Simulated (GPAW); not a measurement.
Consider K2S (Cmcm).

```cif
data_structure
_symmetry_space_group_name_H-M 'P 1'
_symmetry_Int_Tables_number 1
_cell_length_a 5.0717
_cell_length_b 5.0717
_cell_length_c 6.5294
_cell_angle_alpha 90.000
_cell_angle_beta 90.000
_cell_angle_gamma 119.710
_cell_volume 145.87
loop_
_atom_site_label
_atom_site_type_symbol
_atom_site_fract_x
_atom_site_fract_y
_atom_site_fract_z
_atom_site_occupancy
K1 K 0.00000 0.00000 0.50000 1
K2 K 0.00000 0.00000 0.00000 1
K3 K 0.65700 0.34300 0.75000 1
K4 K 0.34300 0.65700 0.25000 1
S5 S 0.34100 0.65900 0.75000 1
S6 S 0.65900 0.34100 0.25000 1
```

Absorber: atom 1, with 6 K at 3.26 to 3.32 Å, 6 S at 3.33 to 3.41 Å and 2 K at 3.42 Å (14-fold, site symmetry 2/m). Method: GPAW, RPBE, full core hole (charged cell), 18-atom cell with 8.3 Å between holes, 3×3×3 k points, dipole transitions, Gaussian full width 0.9 eV up to 4 eV, rising linearly to 3.5 eV at 25 eV.

Question: What does the K K edge look like?

Main maxima up to 28 eV above the zero (height): 2.8 eV (2.63), 9.9 eV (0.92), 16.0 eV (1.30) and 24.5 eV (0.93). A K edge sees empty p states on the absorber. The total-energy difference plus the lowest empty eigenvalue puts the zero at 3625.13 eV. One term is added: -19.86 eV, since the hole is spin-paired here and a spin-polarised one costs that much less in the free atom (computed apart). The photon energy is then 3605.27 eV. The tabulated edge of the element is 3608.4 eV. The functional and the charged cell's background leave an error of a few eV in such absolute values.

The K K spectrum (energy from the lowest empty level; intensity scaled to a mean of 1 over the first 20 eV; polarised curves are means over the symmetry-equivalent atoms):

| E (eV) | isotropic | ε ∥ x | ε ∥ y | ε ∥ z |
| --- | --- | --- | --- | --- |
| -2.0 | 0.00 | 0.00 | 0.00 | 0.00 |
| -1.5 | 0.00 | 0.00 | 0.00 | 0.00 |
| -1.0 | 0.00 | 0.00 | 0.00 | 0.00 |
| -0.5 | 0.00 | 0.00 | 0.00 | 0.00 |
| 0.0 | 0.01 | 0.00 | 0.00 | 0.01 |
| 0.5 | 0.02 | 0.01 | 0.01 | 0.05 |
| 1.0 | 0.12 | 0.05 | 0.05 | 0.25 |
| 1.5 | 0.56 | 0.09 | 0.10 | 1.48 |
| 2.0 | 1.45 | 0.45 | 0.53 | 3.37 |
| 2.5 | 2.38 | 1.78 | 2.13 | 3.23 |
| 3.0 | 2.58 | 2.58 | 2.90 | 2.26 |
| 3.5 | 2.22 | 2.45 | 2.50 | 1.72 |
| 4.0 | 1.81 | 2.23 | 1.97 | 1.25 |
| 4.5 | 1.20 | 1.71 | 1.30 | 0.61 |
| 5.0 | 0.89 | 1.32 | 1.07 | 0.27 |
| 5.5 | 0.66 | 0.94 | 0.89 | 0.15 |
| 6.0 | 0.49 | 0.64 | 0.68 | 0.14 |
| 6.5 | 0.41 | 0.47 | 0.55 | 0.21 |
| 7.0 | 0.38 | 0.38 | 0.43 | 0.34 |
| 7.5 | 0.42 | 0.41 | 0.37 | 0.48 |
| 8.0 | 0.53 | 0.54 | 0.44 | 0.61 |
| 8.5 | 0.67 | 0.70 | 0.62 | 0.69 |
| 9.0 | 0.81 | 0.86 | 0.82 | 0.74 |
| 9.5 | 0.90 | 0.97 | 0.96 | 0.77 |
| 10.0 | 0.92 | 0.97 | 0.98 | 0.81 |
| 10.5 | 0.87 | 0.85 | 0.88 | 0.87 |
| 11.0 | 0.80 | 0.73 | 0.76 | 0.92 |
| 11.5 | 0.80 | 0.71 | 0.72 | 0.96 |
| 12.0 | 0.88 | 0.80 | 0.81 | 1.03 |
| 12.5 | 1.00 | 0.95 | 0.98 | 1.07 |
| 13.0 | 1.09 | 1.07 | 1.12 | 1.07 |
| 13.5 | 1.12 | 1.11 | 1.20 | 1.07 |
| 14.0 | 1.14 | 1.09 | 1.21 | 1.13 |
| 14.5 | 1.18 | 1.07 | 1.20 | 1.27 |
| 15.0 | 1.23 | 1.06 | 1.19 | 1.43 |
| 15.5 | 1.28 | 1.09 | 1.19 | 1.56 |
| 16.0 | 1.30 | 1.12 | 1.18 | 1.59 |
| 16.5 | 1.27 | 1.14 | 1.16 | 1.51 |
| 17.0 | 1.21 | 1.14 | 1.13 | 1.35 |
| 17.5 | 1.13 | 1.13 | 1.09 | 1.17 |
| 18.0 | 1.05 | 1.11 | 1.05 | 0.99 |
| 18.5 | 0.97 | 1.07 | 1.00 | 0.85 |
| 19.0 | 0.90 | 1.01 | 0.93 | 0.75 |
| 19.5 | 0.83 | 0.93 | 0.86 | 0.70 |
| 20.0 | 0.78 | 0.85 | 0.80 | 0.68 |
| 20.5 | 0.74 | 0.80 | 0.74 | 0.69 |
| 21.0 | 0.72 | 0.77 | 0.70 | 0.70 |
| 21.5 | 0.73 | 0.78 | 0.69 | 0.72 |
| 22.0 | 0.76 | 0.81 | 0.72 | 0.74 |
| 22.5 | 0.80 | 0.86 | 0.77 | 0.77 |
| 23.0 | 0.85 | 0.91 | 0.84 | 0.79 |
| 23.5 | 0.89 | 0.95 | 0.90 | 0.82 |
| 24.0 | 0.92 | 0.96 | 0.96 | 0.83 |
| 24.5 | 0.93 | 0.96 | 0.99 | 0.82 |
| 25.0 | 0.92 | 0.95 | 1.01 | 0.81 |
| 25.5 | 0.90 | 0.92 | 1.00 | 0.79 |
| 26.0 | 0.88 | 0.88 | 0.98 | 0.77 |
| 26.5 | 0.85 | 0.83 | 0.95 | 0.77 |
| 27.0 | 0.83 | 0.79 | 0.92 | 0.78 |
| 27.5 | 0.82 | 0.75 | 0.89 | 0.81 |
| 28.0 | 0.82 | 0.73 | 0.87 | 0.86 |
| 28.5 | 0.84 | 0.73 | 0.86 | 0.93 |
| 29.0 | 0.88 | 0.76 | 0.88 | 1.00 |

The crystal has 2 inequivalent K sites and not all are shown here, while a measurement adds them all. The mesh is coarse (0.30 Å⁻¹ between points), so small maxima may be mesh ripples. The structure is a published determination, not relaxed.

Wall times of the underlying runs (GPAW, RPBE, K2S, cutoff 430 eV), all on 4 MPI ranks of Arm Neoverse V2, shared host:

| run | atoms | k-mesh | spectrum's k-mesh | empty bands | core hole | wall time |
| --- | --- | --- | --- | --- | --- | --- |
| SCF | 6 | 6×6×4 | – | – | – | 19 s |
| core-level spectrum | 18 | 3×3×3 | 3×3×3 | 262 | FCH | 10 min |

[Banner, clock and machine lines of the logs are left out without a mark of their own.]

[Logs are printed without paths, hosts, clocks, repeated set-up lines and the standing remarks that a program may print on its own settings, such as how far it seeks lower states.]

[Hosts, paths, dates, database ids (printed as entryN), source tags and the programs' standing remarks are cut or masked in the printed files.]

[Lists of maxima count a maximum above −3 eV only where it reaches 4 % of the highest in the window and stands out from its surroundings by 2 % of it (1.5 % where it reaches 55 %); shoulders and weaker maxima are passed over, and of the rest the first, up to two pre-edge ones and the few strongest are named.]
